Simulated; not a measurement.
# Angle-resolved view of trilayer T-NiO2, part 2 of 5

Aim: the bands that angle-resolved photoemission would see on trilayer T-NiO2, and the vacuum level.

DFT, PBEsol+U, plane-wave PAW, default files, scalar-relativistic (the session's first sound run).

So far. Step 2 (The crystal that the slab is cut from): At this lattice the functional leaves a pressure of -3.7 GPa, which narrows the bands against the functional's own equilibrium. The starting moments died away, so the state found is non-magnetic.

## (3) Relaxation

System of this step: NiO2. The cell holds 9 atoms: 6 O and 3 Ni. Its edges and angles: a = 2.799 Å, b = 2.799 Å, c = 26.140 Å, α = 90.0°, β = 90.0°, γ = 120.0°. It derives from NiO2. How the cell was made: sheets cut from a layered crystal; 3 sheets. Regions: L1, 1 atom (1 O); L2, 1 atom (1 Ni); L3, 1 atom (1 O); mid, 3 atoms (2 O and 1 Ni); rest, 3 atoms (2 O and 1 Ni). Vacuum lies along c.

The cut or typed positions aren't at rest, and spectra shift with geometry, so the relaxation comes first. A dispersion term is on, which sets the spacing of the sheets.

Input file input.yaml:

```yaml
crystal:
  lattice:
    - [2.798781865, 0.0, 0.0]
    - [-1.399390933, 2.423816195, 0.0]
    - [0.0, 0.0, 26.1396347013]
  atoms:
    - { symbol: O, position: [0.666666667, 0.333333333, 0.713079387] }
    - { symbol: Ni, position: [0.0, 0.0, 0.676677029], spin: 1.0 }
    - { symbol: O, position: [0.333333333, 0.666666667, 0.640274671] }
    - { symbol: O, position: [0.666666667, 0.333333333, 0.536402358] }
    - { symbol: Ni, position: [0.0, 0.0, 0.5], spin: 1.0 }
    - { symbol: O, position: [0.333333333, 0.666666667, 0.463597642] }
    - { symbol: O, position: [0.666666667, 0.333333333, 0.359725329] }
    - { symbol: Ni, position: [0.0, 0.0, 0.323322971], spin: 1.0 }
    - { symbol: O, position: [0.333333333, 0.666666667, 0.286920613] }
magnetization:
  spin_polarized: true
kpoints:
  mp_grid: { grid: [12, 12, 1] }
scf:
  occupations: { method: fermi_dirac, width: 0.02 }
  n_extra_bands: 9
hamiltonian:
  xc: pbesol
  pseudopotentials: { kind: paw }
  dispersion: d3bj
  hubbard: [{ species: Ni, l: d, u_eff: 6.2 }]
output:
  forces: true
  write_potential: true
  volumetric_format: []
relax:
  f_tol: 0.03
  max_steps: 45
```

Run with:

```
$ dft run input.yaml --threads 8 --pin off --max-ram 20480MiB --backend cpu --events-out ev --progress --plain --runs-dir out
```

Numbers of over 12 decimals in the logs are rounded to 6 here.

Output:

```text
[...]
Crystal: 9 atoms, lattice volume = 177.324 Å³
Basis set: ecut = 420 eV, 3495 PW (Γ), exchange–correlation on 40×40×360 points (8 copies of the dense FFT grid, shifted against one another)
Bands: 54, of which v1, the nominal top of the filled ones, is band 45 counted from 1 (44 counted from 0)
Symmetry: 12 space group operations
[...]
k-points: 19 of 144
[...]
Starting moments: Σ|m| = 3 μB on 3 of 9 sites
[...]
SCF iter   1: F=—  HF=-20759.317865 eV  |F-HF|=—  |Δ(HF+E_count)|=         —  Δρ=6.36e-2 (↑6.36e-2 ↓5.37e-2)  dr2=7.38e0  dr2_m=2.34e0  M=0.079 μB ∫|m|=2.085 μB  β_m=0.30  ethr=3.10e-3  ⟨swp⟩=8.9  Hψ=8766  notcnv=0
[...]
spin=Collinear: Resta preconditioning applied to the charge; magnetization (m = ρ↑ − ρ↓) channel mixes plain (no charge-response kernel on spin).
SCF iter   2: F=—  HF=-20760.731155 eV  |F-HF|=—  |Δ(HF+E_count)|=    1.41e0  Δρ=4.87e-2 (↑2.30e-2 ↓4.87e-2)  dr2=1.73e0  dr2_m=1.29e0  M=0.000 μB ∫|m|=2.012 μB  β_m=0.30  ethr=3.10e-3  ⟨swp⟩=2.7  Hψ=3864  notcnv=0  defer=86
[...]
SCF iter  27: F=-20762.681067 eV  HF=-20762.681067 eV  |F-HF|=2.00e-7  |Δ(HF+E_count)|=   1.16e-7  Δρ=9.19e-6 (↑9.19e-6 ↓9.15e-6)  dr2=3.51e-7  dr2_m=1.14e-8  M=0.000 μB ∫|m|=0.004 μB  ethr=2.42e-10  ⟨swp⟩=9.1  Hψ=17352  notcnv=0
[...]
SCF 1 converged in 27 iterations: F = -20762.681067 eV  dr2 = 3.51e-7
[...]
relax step   1: F+E_penalty+E_count = -20762.68106656 eV  Δ(F+E_penalty+E_count) = +0.000e0 eV  max|allowed force component| = 2.684e-1 eV/Å  Δτ_max = 0.0000 Å  (27 SCF iters, dr2 threshold 2.25e-5 eV, accepted)
[...]
Starting moments: Σ|m| = 3 μB on 3 of 9 sites; this step starts from the density that it was given
[...]
iter 1 solved again at ethr=9.95e-4 eV; its pass at ethr=3.10e-3 eV (dr2=8.95e-1 eV) is discarded
[...]
SCF iter  18: F=-20762.707567 eV  HF=-20762.707567 eV  |F-HF|=5.09e-10  |Δ(HF+E_count)|=   1.65e-8  Δρ=1.48e-6 (↑1.46e-6 ↓1.48e-6)  dr2=5.45e-9  dr2_m=2.73e-9  M=0.000 μB ∫|m|=0.000 μB  ethr=3.54e-10  ⟨swp⟩=8.2  Hψ=14927  notcnv=0
the starting moments were not kept: the SCF closed with an absolute magnetisation of 4.9e-4 μB, where they sum to 3 μB in size (3 sites). That is at most 0.1 of that sum. Measured as dr2_m measures the in/out step, that magnetisation stands 7.5e-8 eV from none, at or under the dr2_threshold of 4.5e-6 eV: it is no larger than a step whose dr2_m would equal this threshold.
SCF 2 converged in 18 iterations: F = -20762.707567 eV  dr2 = 5.45e-9
relax step   2: F+E_penalty+E_count = -20762.70756721 eV  Δ(F+E_penalty+E_count) = -2.650e-2 eV  max|allowed force component| = 1.645e-1 eV/Å  Δτ_max = 0.1916 Å  (18 SCF iters, dr2 threshold 4.50e-6 eV, accepted)
[...]
SCF iter  19: F=-20762.715045 eV  HF=-20762.715045 eV  |F-HF|=6.19e-9  |Δ(HF+E_count)|=   6.64e-9  Δρ=1.49e-6 (↑9.18e-7 ↓1.49e-6)  dr2=7.34e-9  dr2_m=3.78e-10  M=0.000 μB ∫|m|=0.000 μB  ethr=2.45e-11  ⟨swp⟩=7.3  Hψ=13836  notcnv=0
[...]
SCF 3 converged in 19 iterations: F = -20762.715045 eV  dr2 = 7.34e-9
relax step   3: F+E_penalty+E_count = -20762.71504457 eV  Δ(F+E_penalty+E_count) = -7.477e-3 eV  max|allowed force component| = 2.571e-2 eV/Å  Δτ_max = 0.1949 Å  (19 SCF iters, dr2 threshold 1.69e-6 eV, accepted)
[...]
relax step   4: F+E_penalty+E_count = -20762.71504458 eV  Δ(F+E_penalty+E_count) = -5.446e-9 eV  max|allowed force component| = 2.567e-2 eV/Å  Δτ_max = 0.0000 Å  (4 SCF iters, accepted)
SCF iter   1: F=—  HF=-20762.581648 eV  |F-HF|=—  |Δ(HF+E_count)|=         —  Δρ=1.63e-2 (↑1.63e-2 ↓1.33e-2)  dr2=1.34e-1  dr2_m=1.63e-1  M=0.000 μB ∫|m|=0.024 μB  β_m=0.30  ethr=1.53e-3  ⟨swp⟩=5.4  Hψ=5050  notcnv=0  defer=56
[...]
SCF iter  17: F=-20762.716302 eV  HF=-20762.716302 eV  |F-HF|=4.44e-10  |Δ(HF+E_count)|=  2.95e-10  Δρ=3.48e-7 (↑3.48e-7 ↓2.96e-7)  dr2=3.62e-10  dr2_m=4.12e-11  M=0.000 μB ∫|m|=0.000 μB  ethr=1.22e-11  ⟨swp⟩=6.7  Hψ=13288  notcnv=0
[...]
SCF 5 converged in 17 iterations: F = -20762.716302 eV  dr2 = 3.62e-10
relax step   5: F+E_penalty+E_count = -20762.71630227 eV  Δ(F+E_penalty+E_count) = -1.258e-3 eV  max|allowed force component| = 1.339e-2 eV/Å  Δτ_max = 0.0733 Å  (17 SCF iters, accepted)
NSCF: frozen V_eff on 19 k-points
the search or the solves at the SCF's close seem to have found levels that the self-consistency loop had missed (the run counts 2). By its estimate they hold under 1e-12 electrons; where the run keeps them, the occupations were computed again with them
WARN: The output density's exchange-correlation potential varies sharply where the density is thin. Do not read a vacuum level from v_tot or v_xc, or from such a field of the output density. On a cell that repeats whose density bears no net charge and no dipole along the vacuum's axis use v_es (v_loc + v_h of the components); under efield.dipole_correction with no amplitude use v_es + v_field, which holds any externa [...]
SCF converged after 17 iterations
Magnetization: 0.0000 μB (45.0000 up, 45.0000 down)
Absolute magnetization: 0.0000 μB (∫|ρ↑−ρ↓|, with the PAW one-centre terms)
[...]
Per-site moments (μB) at R_I (Å): [(-3.0289056629038356e-7, 0.770497), (2.8856826157203315e-7, 0.769789), (2.4915814751491836e-7, 0.769789), (4.628431226455589e-6, 0.769825), (-1.0253541084630494e-5, 0.769825), (4.628431226425089e-6, 0.769825), (2.4915814749452774e-7, 0.769789), (2.8856826173290446e-7, 0.769789), (-3.028905663014585e-7, 0.770497)]
Free energy (F): -20762.716302 eV
[...]
Internal energy: -20762.716302 eV  (E = F + TS)
E sigma→0 (E₀):  -20762.716302 eV
Fermi energy:    0.313271 eV
[...]
--- Forces (eV/Å), atoms counted from 1 ---
  atom   1  O      0.00000000     0.00000000     0.00544529
  atom   2  Ni    -0.00000000    -0.00000000     0.00131366
  atom   3  O     -0.00000000    -0.00000000    -0.01162278
  atom   4  O      0.00000000     0.00000000     0.01339489
  atom   5  Ni     0.00000000     0.00000000     0.00000000
  atom   6  O     -0.00000000    -0.00000000    -0.01339489
  atom   7  O      0.00000000     0.00000000     0.01162278
  atom   8  Ni     0.00000000     0.00000000    -0.00131366
  atom   9  O     -0.00000000    -0.00000000    -0.00544529
  max |Σ_I F_I| component: 1.81e-17 eV/Å
--- Band table (eV; the first three rows and the last of 38) ---
  k-point 0 ↑: bands = [... 41 lower, -1.0308, -1.0308, -0.9070, -0.5780, 2.2495, 2.2495, 2.2831, 2.2831, ... 5 higher]
  k-point 1 ↑: bands = [... 41 lower, -1.0617, -1.0387, -0.6712, -0.4670, 2.0287, 2.0504, 2.0723, 2.2035, ... 5 higher]
  k-point 2 ↑: bands = [... 41 lower, -1.0617, -1.0297, -0.5896, -0.3765, 1.4954, 1.5230, 1.5791, 2.1110, ... 5 higher]
  k-point 18 ↓: bands = [... 41 lower, -1.9722, -1.9722, -1.8661, -1.8661, 1.3800, 1.3800, 1.5487, 1.5487, ... 5 higher]
Occupation matrices written to <dir>
--- The result so far, ahead of a search for a lower minimum behind the relaxation; the run's own can be another ---
--- Relaxed structure (5 steps of the walk, 5 accepted, 0 SCFs on fresh bases) ---
  F+E_penalty+E_count = -20762.71630227 eV   max|allowed force component| = 1.339e-2 eV/Å
  atoms:
    - { symbol: O, position: [0.666667, 0.333333, 0.701050] }
    - { symbol: Ni, position: [-4.578251750958772e-18, 4.578251750958816e-18, 0.665206] }
    - { symbol: O, position: [0.333333, 0.666667, 0.629493] }
    - { symbol: O, position: [0.666667, 0.333333, 0.535720] }
    - { symbol: Ni, position: [0, 0, 0.5] }
    - { symbol: O, position: [0.333333, 0.666667, 0.464280] }
    - { symbol: O, position: [0.666667, 0.333333, 0.370507] }
    - { symbol: Ni, position: [4.5782517509587724e-18, -4.578251750958814e-18, 0.334794] }
    - { symbol: O, position: [0.333333, 0.666667, 0.298950] }
--- Search for a lower minimum behind the relaxation: the rows below count on from the relaxation's ---
SCF iter   1: F=—  HF=-20759.409449 eV  |F-HF|=—  |Δ(HF+E_count)|=         —  Δρ=6.26e-2 (↑6.26e-2 ↓5.29e-2)  dr2=7.72e0  dr2_m=2.07e0  M=0.174 μB ∫|m|=2.026 μB  β_m=0.30  ethr=3.10e-3  ⟨swp⟩=8.9  Hψ=8809  notcnv=0
[...]
SCF iter  30: F=-20762.716302 eV  HF=-20762.716302 eV  |F-HF|=5.06e-10  |Δ(HF+E_count)|=  3.20e-10  Δρ=3.43e-7 (↑3.16e-7 ↓3.43e-7)  dr2=4.62e-10  dr2_m=8.25e-11  M=0.000 μB ∫|m|=0.000 μB  ethr=2.31e-12  ⟨swp⟩=1.3  Hψ=5581  notcnv=0
SCF 1 converged in 30 iterations: F = -20762.716302 eV  dr2 = 4.62e-10
SCF converged after 17 iterations
Magnetization: 0.0000 μB (45.0000 up, 45.0000 down)
Absolute magnetization: 0.0000 μB (∫|ρ↑−ρ↓|, with the PAW one-centre terms)
[...]
Per-site moments (μB) at R_I (Å): [(-3.0289056629038356e-7, 0.770497), (2.8856826157203315e-7, 0.769789), (2.4915814751491836e-7, 0.769789), (4.628431226455589e-6, 0.769825), (-1.0253541084630494e-5, 0.769825), (4.628431226425089e-6, 0.769825), (2.4915814749452774e-7, 0.769789), (2.8856826173290446e-7, 0.769789), (-3.028905663014585e-7, 0.770497)]
Free energy (F): -20762.716302 eV
[...]
Internal energy: -20762.716302 eV  (E = F + TS)
E sigma→0 (E₀):  -20762.716302 eV
Fermi energy:    0.313271 eV
[...]
--- Forces (eV/Å), atoms counted from 1 ---
  atom   1  O      0.00000000     0.00000000     0.00544529
  atom   2  Ni    -0.00000000    -0.00000000     0.00131366
  atom   3  O     -0.00000000    -0.00000000    -0.01162278
  atom   4  O      0.00000000     0.00000000     0.01339489
  atom   5  Ni     0.00000000     0.00000000     0.00000000
  atom   6  O     -0.00000000    -0.00000000    -0.01339489
  atom   7  O      0.00000000     0.00000000     0.01162278
  atom   8  Ni     0.00000000     0.00000000    -0.00131366
  atom   9  O     -0.00000000    -0.00000000    -0.00544529
  max |Σ_I F_I| component: 1.81e-17 eV/Å
--- Band table (eV; the first three rows and the last of 38) ---
  k-point 0 ↑: bands = [... 41 lower, -1.0308, -1.0308, -0.9070, -0.5780, 2.2495, 2.2495, 2.2831, 2.2831, ... 5 higher]
  k-point 1 ↑: bands = [... 41 lower, -1.0617, -1.0387, -0.6712, -0.4670, 2.0287, 2.0504, 2.0723, 2.2035, ... 5 higher]
  k-point 2 ↑: bands = [... 41 lower, -1.0617, -1.0297, -0.5896, -0.3765, 1.4954, 1.5230, 1.5791, 2.1110, ... 5 higher]
  k-point 18 ↓: bands = [... 41 lower, -1.9722, -1.9722, -1.8661, -1.8661, 1.3800, 1.3800, 1.5487, 1.5487, ... 5 higher]
--- Relaxed structure (5 steps of the walk, 5 accepted, 0 SCFs on fresh bases) ---
  F+E_penalty+E_count = -20762.71630227 eV   max|allowed force component| = 1.339e-2 eV/Å
  atoms:
    - { symbol: O, position: [0.666667, 0.333333, 0.701050] }
    - { symbol: Ni, position: [-4.578251750958772e-18, 4.578251750958816e-18, 0.665206] }
    - { symbol: O, position: [0.333333, 0.666667, 0.629493] }
    - { symbol: O, position: [0.666667, 0.333333, 0.535720] }
    - { symbol: Ni, position: [0, 0, 0.5] }
    - { symbol: O, position: [0.333333, 0.666667, 0.464280] }
    - { symbol: O, position: [0.666667, 0.333333, 0.370507] }
    - { symbol: Ni, position: [4.5782517509587724e-18, -4.578251750958814e-18, 0.334794] }
    - { symbol: O, position: [0.333333, 0.666667, 0.298950] }
```

Run time: 53 s. Hardware: 8 threads of Arm Neoverse V1, shared host; peak memory 0.99 GiB; 6.8 min of CPU time.

Step by step:

| step | energy less that of the first step (eV) | largest force component (eV/Å) |
| --- | --- | --- |
| 1 | 0.0000 | 0.2684 |
| 2 | -0.0265 | 0.1645 |
| 3 | -0.0340 | 0.0257 |
| 4 | -0.0340 | 0.0257 |
| 5 | -0.0352 | 0.0134 |
| 5 | -0.0352 | 0.0134 |

The run keeps the 12 symmetry operations that it works with, so distortions that break them were not tested.

The atoms that moved most (Å):

| atom | dx | dy | dz | length |
| --- | --- | --- | --- | --- |
| O1 | 0.000 | 0.000 | -0.314 | 0.314 |
| O9 | 0.000 | 0.000 | 0.314 | 0.314 |
| Ni8 | 0.000 | 0.000 | 0.300 | 0.300 |
| Ni2 | 0.000 | 0.000 | -0.300 | 0.300 |
| O7 | 0.000 | 0.000 | 0.282 | 0.282 |
| O3 | 0.000 | 0.000 | -0.282 | 0.282 |
| O6 | 0.000 | 0.000 | 0.018 | 0.018 |
| O4 | 0.000 | 0.000 | -0.018 | 0.018 |

This step gave:

- free energy: -20762.7163 eV
- Fermi energy: 0.3133 eV
- gap on the k-mesh: 1.366 eV
- ionisation potential, upper face: 8.388 eV
- upper vacuum level less the lowest empty level (Kohn–Sham affinity): 7.022 eV
- ionisation potential, lower face: 8.388 eV

The relaxation ends 3.9 meV an atom lower, with a largest force component of 0.013 eV/Å. The starting moments have collapsed: the run ends non-magnetic.

## (4) Layer-resolved bands, DOS and potential

The main run: bands along the zone's path, each state's share in the top and middle regions, the DOS and the planar potential.

Input file input.yaml:

```yaml
crystal:
  lattice:
    - [2.7987818651, 3.0e-10, 0.0]
    - [-1.3993909328, 2.4238161947, 0.0]
    - [0.0, 0.0, 26.1396347013]
  atoms:
    - { symbol: O, position: [0.6666666667, 0.3333333333, 0.7010500762] }
    - { symbol: Ni, position: [0.0, 0.0, 0.6652057759], spin: 1.0 }
    - { symbol: O, position: [0.3333333333, 0.6666666667, 0.6294926125] }
    - { symbol: O, position: [0.6666666667, 0.3333333333, 0.5357197952] }
    - { symbol: Ni, position: [0.0, 0.0, 0.5], spin: 1.0 }
    - { symbol: O, position: [0.3333333333, 0.6666666667, 0.4642802048] }
    - { symbol: O, position: [0.6666666667, 0.3333333333, 0.3705073875] }
    - { symbol: Ni, position: [0.0, 0.0, 0.3347942241], spin: 1.0 }
    - { symbol: O, position: [0.3333333333, 0.6666666667, 0.2989499238] }
magnetization:
  spin_polarized: true
kpoints:
  mp_grid: { grid: [12, 12, 1] }
scf:
  occupations: { method: fermi_dirac, width: 0.02 }
  n_extra_bands: 9
hamiltonian:
  xc: pbesol
  pseudopotentials: { kind: paw }
  hubbard: [{ species: Ni, l: d, u_eff: 6.2 }]
output:
  forces: true
  write_potential: true
  volumetric_format: []
  efg: { contact_densities: true }
  dos:
    projected: true
    de: 0.05
    e_range: [-30, 12]
    method: { smearing: { sigma: 0.12, scheme: gaussian } }
  eigenstates:
    kpoints:
      - [0.33333333, 0.33333333, 0.0]
      - [0.31666667, 0.31666667, 0.0]
      - [0.3, 0.3, 0.0]
      - [0.28333333, 0.28333333, 0.0]
      - [0.26666667, 0.26666667, 0.0]
      - [0.25, 0.25, 0.0]
      # [... 40 more points ...]
      - [0.36666667, 0.26666667, 0.0]
      - [0.35, 0.3, 0.0]
    e_range: [-8.0, 6.0]
    unfold:
      supercell_matrix: [[1, 0, 0], [0, 1, 0], [0, 0, 1]]
      layers:
        axis: 3
        edges: [0.145925, 0.417393, 0.417493, 0.582506, 0.582606, 0.854074]
```

Output:

```text
[...]
Crystal: 9 atoms, lattice volume = 177.324 Å³
Basis set: ecut = 420 eV, 3495 PW (Γ), exchange–correlation on 40×40×360 points (8 copies of the dense FFT grid, shifted against one another)
Bands: 54, of which v1, the nominal top of the filled ones, is band 45 counted from 1 (44 counted from 0)
Symmetry: 12 space group operations
[...]
k-points: 19 of 144
[...]
Starting moments: Σ|m| = 3 μB on 3 of 9 sites
[...]
SCF iter   1: F=—  HF=-20758.429285 eV  |F-HF|=—  |Δ(HF+E_count)|=         —  Δρ=6.26e-2 (↑6.26e-2 ↓5.29e-2)  dr2=7.72e0  dr2_m=2.07e0  M=0.174 μB ∫|m|=2.026 μB  β_m=0.30  ethr=3.10e-3  ⟨swp⟩=8.9  Hψ=8809  notcnv=0
[...]
SCF iter  30: F=-20761.736140 eV  HF=-20761.736140 eV  |F-HF|=4.91e-10  |Δ(HF+E_count)|=  1.13e-10  Δρ=3.26e-7 (↑3.19e-7 ↓3.26e-7)  dr2=4.75e-10  dr2_m=7.14e-11  M=0.000 μB ∫|m|=0.000 μB  ethr=1.73e-12  ⟨swp⟩=7.6  Hψ=13444  notcnv=0
SCF 1 converged in 30 iterations: F = -20761.736140 eV  dr2 = 4.75e-10
[...]
SCF converged after 30 iterations
Magnetization: 0.0000 μB (45.0000 up, 45.0000 down)
Absolute magnetization: 0.0001 μB (∫|ρ↑−ρ↓|, with the PAW one-centre terms)
[...]
Per-site moments (μB) at R_I (Å): [(3.3492152840182773e-6, 0.770497), (-7.510331685515328e-6, 0.769789), (3.4796651711778573e-6, 0.769789), (2.976408269557182e-6, 0.769825), (-6.475298110159019e-6, 0.769825), (2.9764082695531776e-6, 0.769825), (3.4796651712243213e-6, 0.769789), (-7.510331685578046e-6, 0.769789), (3.3492152840171605e-6, 0.770497)]
Free energy (F): -20761.736140 eV
[...]
Internal energy: -20761.736140 eV  (E = F + TS)
E sigma→0 (E₀):  -20761.736140 eV
Fermi energy:    0.313288 eV
[...]
--- Forces (eV/Å), atoms counted from 1 ---
  atom   1  O      0.00000000    -0.00000000     0.02036428
  atom   2  Ni     0.00000000     0.00000000     0.05871589
  atom   3  O     -0.00000000     0.00000000     0.00654261
  atom   4  O      0.00000000    -0.00000000     0.00728426
  atom   5  Ni    -0.00000000     0.00000000     0.00000000
  atom   6  O      0.00000000     0.00000000    -0.00728426
  atom   7  O     -0.00000000    -0.00000000    -0.00654261
  atom   8  Ni     0.00000000    -0.00000000    -0.05871589
  atom   9  O     -0.00000000     0.00000000    -0.02036428
  max |Σ_I F_I| component: 2.78e-17 eV/Å
--- PAW observables at the nuclei: V_zz in 10²¹ V/m², potentials from the cell's mean, atoms counted from 1 ---
  atom   1  O  V_zz =    -4.015837   η = 0.0000   by run symmetry: allowed
            electrostatic potential = -613.809556 V   contact ρ = 2147.383244 e/Å³   contact ρ_s (e/Å³): all electrons -0.000011, valence -0.000005
  atom   2  Ni V_zz =    -3.168939   η = 0.0000   by run symmetry: allowed
[...]
atom   3  O  V_zz =    -3.920778   η = 0.0000   by run symmetry: allowed
[...]
atom   4  O  V_zz =    -3.891797   η = 0.0000   by run symmetry: allowed
[...]
atom   5  Ni V_zz =    -3.184519   η = 0.0000   by run symmetry: allowed
[...]
atom   6  O  V_zz =    -3.891797   η = 0.0000   by run symmetry: allowed
[...]
atom   7  O  V_zz =    -3.920778   η = 0.0000   by run symmetry: allowed
[...]
atom   8  Ni V_zz =    -3.168939   η = 0.0000   by run symmetry: allowed
[...]
atom   9  O  V_zz =    -4.015837   η = 0.0000   by run symmetry: allowed
[...]
--- Band table (eV; the first three rows and the last of 38) ---
  k-point 0 ↑: bands = [... 41 lower, -1.0307, -1.0307, -0.9070, -0.5779, 2.2495, 2.2495, 2.2832, 2.2832, ... 5 higher]
  k-point 1 ↑: bands = [... 41 lower, -1.0617, -1.0387, -0.6712, -0.4669, 2.0288, 2.0504, 2.0723, 2.2035, ... 5 higher]
  k-point 2 ↑: bands = [... 41 lower, -1.0617, -1.0297, -0.5896, -0.3765, 1.4954, 1.5231, 1.5792, 2.1110, ... 5 higher]
  k-point 18 ↓: bands = [... 41 lower, -1.9722, -1.9722, -1.8661, -1.8661, 1.3800, 1.3800, 1.5487, 1.5487, ... 5 higher]
Occupation matrices written to <dir>
```

Run time: 20 s. Hardware: 8 threads; peak memory 1.1 GiB; 2.5 min of CPU time.

This step gave:

```
free energy                                                         : -20761.7361 eV
zero of energy                                                      : valence-band maximum
share of occupied states in no projected shell                      : 0.005 of the occupied states in the window
ionisation potential, upper face                                    : 8.376 eV
upper vacuum level less the lowest empty level (Kohn–Sham affinity) : 7.073 eV
ionisation potential, lower face                                    : 8.376 eV
gap on the path                                                     : 1.303 eV
```

A(k,E), total, spin up over k along the path and E. Zero: valence-band maximum.

Values in eV⁻¹, 12 rows by 16 columns, each cell a mean:
```
0.0 0.0 0.0 0.0 0.0 0.0 0.0 0.0 0.0 0.0 0.0 0.0 0.0 0.0 0.0 0.0
0.1 0.1 0.1 0.1 0.1 0.1 0.1 0.1 0.1 0.1 0.1 0.1 0.1 0.1 0.1 0.1
0.1 0.1 0.1 0.2 0.2 0.3 0.5 0.4 0.3 0.2 0.2 0.2 0.2 0.2 0.2 0.1
2.4 2.5 2.4 2.6 3.2 4.4 4.5 4.5 3.7 2.6 2.7 3.1 3.5 3.5 3.0 2.4
2.6 2.5 2.6 2.5 1.8 0.6 0.4 0.4 1.3 2.4 2.3 1.8 1.4 1.4 2.0 2.6
0.3 0.3 0.7 1.4 1.8 1.8 1.4 1.6 1.8 1.5 0.7 0.3 0.3 0.3 0.3 0.3
1.7 2.6 3.1 4.8 5.6 6.2 7.1 6.7 5.8 5.7 4.1 2.4 1.9 2.2 2.4 1.6
5.2 4.5 4.3 2.7 2.7 2.3 1.8 1.9 2.7 2.9 4.7 5.8 5.4 3.8 3.3 5.1
5.4 5.2 3.7 2.1 0.9 1.1 1.6 1.3 0.8 0.8 1.2 2.5 4.5 6.5 6.7 5.5
4.4 4.9 4.8 4.3 4.5 4.2 3.7 4.0 4.5 5.0 6.2 6.7 6.0 4.9 4.9 4.4
2.0 1.9 3.9 5.2 4.2 3.9 4.0 4.0 4.0 4.5 3.7 3.0 2.7 3.1 2.7 2.1
4.4 4.0 2.9 2.7 3.4 3.6 3.5 3.5 3.6 2.9 2.3 1.1 0.4 0.9 2.7 4.3
```
Columns: k along the path (Å⁻¹) from 0 to 3.54; rows upwards: E (eV) from -7.01 to 6.39.

(Part 2 of 5 ends here.)

[Logs are printed without paths, hosts, clocks, repeated set-up lines and the standing remarks that a program may print on its own settings, such as how far it seeks lower states.]

[Hosts, paths, dates, database ids (printed as entryN), source tags and the programs' standing remarks are cut or masked in the printed files.]

[Maps of the electrostatic potential energy from the program leave out the sawtooth potential of an applied field or a dipole correction, so their vacuum need not be flat; work functions include it.]
